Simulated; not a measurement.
# What goes wrong in a band-gap calculation: TaAgO3 (R3c), part 2 of 2

Aim: a reference run on TaAgO3 (R3c), then inputs with one mistake each.

DFT, LDA, plane waves, PAW; PAW set soft_1.

So far. Step 2 (The sound run: LDA bands): The gap is indirect, with the least direct gap 0.10 eV higher. The pressure of -8 GPa says that this functional would shrink the cell; it is kept.

## 4. Faulty input 2

Contents of input.yaml:

```yaml
crystal:
  lattice:
    - [2.76405, 1.5958250116, 4.5719666667]
    - [-2.76405, 1.5958250116, 4.5719666667]
    - [0.0, -3.1916500231, 4.5719666667]
  atoms:
    - { symbol: Ta, position: [-0.0026385787, -0.0026385787, -0.0026385787] }
    - { symbol: Ta, position: [0.4973614213, 0.4973614213, 0.4973614213] }
    - { symbol: Ag, position: [0.249001027, 0.249001027, 0.249001027] }
    - { symbol: Ag, position: [0.749001027, 0.749001027, 0.749001027] }
    - { symbol: O, position: [0.8177770211, 0.6856263691, 0.2524341615] }
    - { symbol: O, position: [0.2524341615, 0.8177770211, 0.6856263691] }
    - { symbol: O, position: [0.6856263691, 0.2524341615, 0.8177770211] }
    - { symbol: O, position: [0.7524341615, 0.1856263691, 0.3177770211] }
    - { symbol: O, position: [0.1856263691, 0.3177770211, 0.7524341615] }
    - { symbol: O, position: [0.3177770211, 0.7524341615, 0.1856263691] }
kpoints:
  mp_grid: { grid: [3, 3, 3] }
hamiltonian:
  xc: lda
  pseudopotentials: { kind: paw, paw: { folder: soft_1 }, xc_functional: pbe }
scf:
  occupations: { method: fermi_dirac, width: 0.02 }
  n_extra_bands: 7
output:
  eigenvalues: true
  forces: true
  stress: true
```

Launch:

```
$ dft run input.yaml --threads 3 --pin off --max-ram 92160MiB --backend cuda --events-out ev --progress --plain --runs-dir out --devices 1 --max-vram 13GiB
```

Numbers of over 12 decimals in the logs are rounded to 6 here.

What it wrote:

```text
[...]
GPUs: using 1 of 1 available (devices: 1).
[...]
GPU FFT provider: cuFFT
GPU libraries: cuBLAS 13.8.2, cuFFT 12.4.0, cuSOLVER 12.3.4
Crystal: 10 atoms, lattice volume = 121.000 Å³
Basis set: ecut = 420 eV, 2361 PW (Γ)
Bands: 57, of which v1, the nominal top of the filled ones, is band 50 counted from 1 (49 counted from 0)
Symmetry: 6 space group operations
[...]
k-points: 6 of 27 (time reversal used)
[...]
GPU buffer pool allocated for 64000 grid points (all kernels)
[...]
SCF iter   1: F=—  HF=-37620.476387 eV  |F-HF|=—  |Δ(HF+E_count)|=         —  Δρ=6.34e-2  dr2=3.85e0  ethr=3.10e-3  ⟨swp⟩=5.7  Hψ=1111  notcnv=0
[...]
SCF iter   8: F=-37619.589398 eV  HF=-37619.589398 eV  |F-HF|=1.99e-9  |Δ(HF+E_count)|=   9.55e-8  Δρ=7.62e-6  dr2=5.01e-8  ethr=1.00e-10  ⟨swp⟩=9.0  Hψ=1508  notcnv=0
SCF 1 converged in 8 iterations: F = -37619.589398 eV  dr2 = 5.01e-8
[...]
SCF converged after 8 iterations
Free energy (F): -37619.589398 eV
[...]
Internal energy: -37619.589398 eV  (E = F + TS)
E sigma→0 (E₀):  -37619.589398 eV
Fermi energy:    12.116211 eV
[...]
--- Forces (eV/Å), atoms counted from 1 ---
  atom   1  Ta     0.00000000    -0.00000000    -0.04229394
  atom   2  Ta     0.00000000    -0.00000000    -0.04229394
  atom   3  Ag    -0.00000000    -0.00000000    -0.00091791
  atom   4  Ag     0.00000000    -0.00000000    -0.00091791
  atom   5  O      0.00843359    -0.00407390     0.01440527
  atom   6  O     -0.00068869     0.00934065     0.01440527
  atom   7  O     -0.00774490    -0.00526675     0.01440527
  atom   8  O      0.00774490    -0.00526675     0.01440527
  atom   9  O     -0.00843359    -0.00407390     0.01440527
  atom  10  O      0.00068869     0.00934065     0.01440527
  max |Σ_I F_I| component: 7.94e-6 eV/Å
--- Stress (GPa, compression-positive) ---
       -8.935787      -0.000000      -0.000000
       -0.000000      -8.935787       0.000000
       -0.000000       0.000000      -6.391578
  P = ⅓ Tr σ = -8.0877 GPa (-80.877 kbar)
--- Band table (eV; the first three rows and the last of 6) ---
  k-point 0: bands = [... 46 lower, 10.4667, 10.5477, 11.0576, 11.0576, 13.1807, 13.2543, 13.2543, 13.4987, ... 3 higher]
  k-point 1: bands = [... 46 lower, 10.6830, 10.8140, 11.0190, 11.1271, 13.8474, 14.1512, 14.3102, 15.2704, ... 3 higher]
  k-point 2: bands = [... 46 lower, 10.7647, 10.9038, 11.0084, 11.0339, 13.1004, 14.6924, 14.9344, 15.2771, ... 3 higher]
  k-point 5: bands = [... 46 lower, 10.6367, 10.8588, 10.9282, 11.0809, 14.1569, 14.7754, 14.9193, 15.4984, ... 3 higher]
```

It took 5.2 s on 1 × NVIDIA H100 80GB HBM3 (shared by 6 runs) with 3 threads of AMD EPYC 7R13 (Zen 3), shared host; peak memory 0.93 GiB; 3.7 s of CPU time.

It printed:

* Fermi energy: 12.12 eV
* pressure: -8.088 GPa
* gap: 1.973 eV
* least direct gap: 2.066 eV

What is the fault?

The run ended normally, though the input holds a fault or crude settings.

The fault: gap read off a coarse mesh, no band path. The gap is then the least over a few points, which may miss the edges; the density is rough too. The gap by band count reads 1.97 eV against 1.85 eV.

## 5. Faulty input 3

Edit input.yaml of step 4 so:

```diff
@@ -17,3 +17,4 @@
 kpoints:
-  mp_grid: { grid: [3, 3, 3] }
+  mp_grid: { grid: [6, 6, 6] }
+  KSPACING: 0.2
 hamiltonian:
@@ -22,3 +23,3 @@
 scf:
-  occupations: { method: fermi_dirac, width: 0.02 }
+  occupations: { method: fixed }
   n_extra_bands: 7
```

Launch:

```
$ dft run input.yaml --threads 3 --pin off --max-ram 92160MiB --backend cpu --events-out ev --progress --plain --runs-dir out
```

What it wrote:

```text
Error: YAML parse error: error: line 19 column 3: unknown field `KSPACING`, expected one of mp_grid, list, band_path, initial_grid, further_shifts
  --> <input>:19:3
   |
17 | kpoints:
18 |   mp_grid: { grid: [6, 6, 6] }
19 |   KSPACING: 0.2
   |   ^ unknown field `KSPACING`, expected one of mp_grid, list, band_path, initial_grid, further_shifts
20 | hamiltonian:
21 |   xc: lda
   |
```

Elapsed: 0.05 s, on 3 threads; peak memory 0.026 GiB.

What is wrong here?

The run ended with an error.

The program's message: “Error: YAML parse error: error: line 19 column 3: unknown field `KSPACING`, expected one of mp_grid, list, band_path, initial_grid, further_shifts”

The fault: a key or word of another program. The word belongs to another program; here the wavefunction cutoff is basis.ecutwfc, the mesh kpoints.mp_grid and the screened hybrid hse06.

## 6. Faulty input 4

Edit input.yaml of step 5 so:

```diff
@@ -17,4 +17,3 @@
 kpoints:
-  mp_grid: { grid: [6, 6, 6] }
-  KSPACING: 0.2
+  mp_grid: { grid: [1, 1, 1] }
 hamiltonian:
@@ -23,3 +22,3 @@
 scf:
-  occupations: { method: fixed }
+  occupations: { method: fermi_dirac, width: 0.02 }
   n_extra_bands: 7
```

Launch:

```
$ dft run input.yaml --threads 3 --pin off --max-ram 92160MiB --backend cuda --events-out ev --progress --plain --runs-dir out --devices 1 --max-vram 13GiB
```

What it wrote:

```text
[...]
GPUs: using 1 of 1 available (devices: 1).
[...]
GPU FFT provider: cuFFT
GPU libraries: cuBLAS 13.8.2, cuFFT 12.4.0, cuSOLVER 12.3.4
Crystal: 10 atoms, lattice volume = 121.000 Å³
Basis set: ecut = 420 eV, 2361 PW (Γ)
Bands: 57, of which v1, the nominal top of the filled ones, is band 50 counted from 1 (49 counted from 0)
Symmetry: 6 space group operations
[...]
k-points: 1
[...]
GPU buffer pool allocated for 64000 grid points (all kernels)
[...]
SCF iter   1: F=—  HF=-37616.534130 eV  |F-HF|=—  |Δ(HF+E_count)|=         —  Δρ=7.01e-2  dr2=5.60e0  ethr=3.10e-3  ⟨swp⟩=6.0  Hψ=192  notcnv=0
[...]
SCF iter   9: F=-37615.291879 eV  HF=-37615.291879 eV  |F-HF|=1.07e-9  |Δ(HF+E_count)|=   2.86e-8  Δρ=1.95e-6  dr2=4.25e-9  ethr=1.00e-10  ⟨swp⟩=9.0  Hψ=216  notcnv=0
SCF 1 converged in 9 iterations: F = -37615.291879 eV  dr2 = 4.25e-9
[...]
SCF converged after 9 iterations
Free energy (F): -37615.291879 eV
[...]
Internal energy: -37615.291879 eV  (E = F + TS)
E sigma→0 (E₀):  -37615.291879 eV
Fermi energy:    12.074767 eV
[...]
--- Forces (eV/Å), atoms counted from 1 ---
  atom   1  Ta     0.00000000    -0.00000000    -4.50895268
  atom   2  Ta    -0.00000000    -0.00000000    -4.50895268
  atom   3  Ag     0.00000000     0.00000000     0.42565459
  atom   4  Ag    -0.00000000     0.00000000     0.42565459
  atom   5  O      1.21173207     0.32101981     1.36109747
  atom   6  O     -0.88387734     0.88888085     1.36109747
  atom   7  O     -0.32785472    -1.20990066     1.36109747
  atom   8  O      0.32785472    -1.20990066     1.36109747
  atom   9  O     -1.21173207     0.32101981     1.36109747
  atom  10  O      0.88387734     0.88888085     1.36109747
  max |Σ_I F_I| component: 1.13e-5 eV/Å
--- Stress (GPa, compression-positive) ---
      -10.491123       0.000000       0.000000
        0.000000     -10.491123       0.000000
        0.000000       0.000000       0.176215
  P = ⅓ Tr σ = -6.9353 GPa (-69.353 kbar)
--- Band table (eV) ---
  k-point 0: bands = [... 46 lower, 10.5201, 10.6405, 11.3268, 11.3268, 12.8277, 12.8326, 12.8326, 13.5423, ... 3 higher]
```

Wall time 6 s (1 × NVIDIA H100 80GB HBM3 (shared by 6 runs) with 3 threads); peak memory 0.84 GiB; 2.8 s of CPU time.

It printed:

* Fermi energy: 12.07 eV
* pressure: -6.935 GPa
* gap: 1.501 eV
* least direct gap: 1.501 eV

Question: What is wrong here?

The run ended normally, though the input holds a fault or crude settings.

The fault: gap read at the zone centre alone. One k point gives a poor density, and only the levels at Γ. The gap by band count reads 1.50 eV against 1.85 eV.

## 7. Summary of results

```yaml
sound_run: gap 1.85 eV
cutoff_far_too_low: converged, gap -1.02 eV
gap_read_off_a_coarse_mesh_no_band_path: converged, gap 1.97 eV
a_key_or_word_of_another_program: refused
gap_read_at_the_zone_centre_alone: converged, gap 1.50 eV
```

**Reading.** 3 of the 4 faulty inputs ran to the end and printed a gap: a normal exit is no proof of a sound input, and warnings, forces and pressure in the log are worth a look.

[Paths, hosts, dates, memory and timing lines, banners, echoed tables and standing remarks are left out of the program output.]

[Logs are printed without paths, hosts, clocks, repeated set-up lines and the standing remarks that a program may print on its own settings, such as how far it seeks lower states.]

[Runs of the session that timed out or met a known fault of the program may be left out.]

[Cells called generated may have been cut or substituted from an entry of the Crystallography Open Database or the Materials Project.]

[Hosts, paths, dates, database ids (printed as entryN), source tags and the programs' standing remarks are cut or masked in the printed files.]
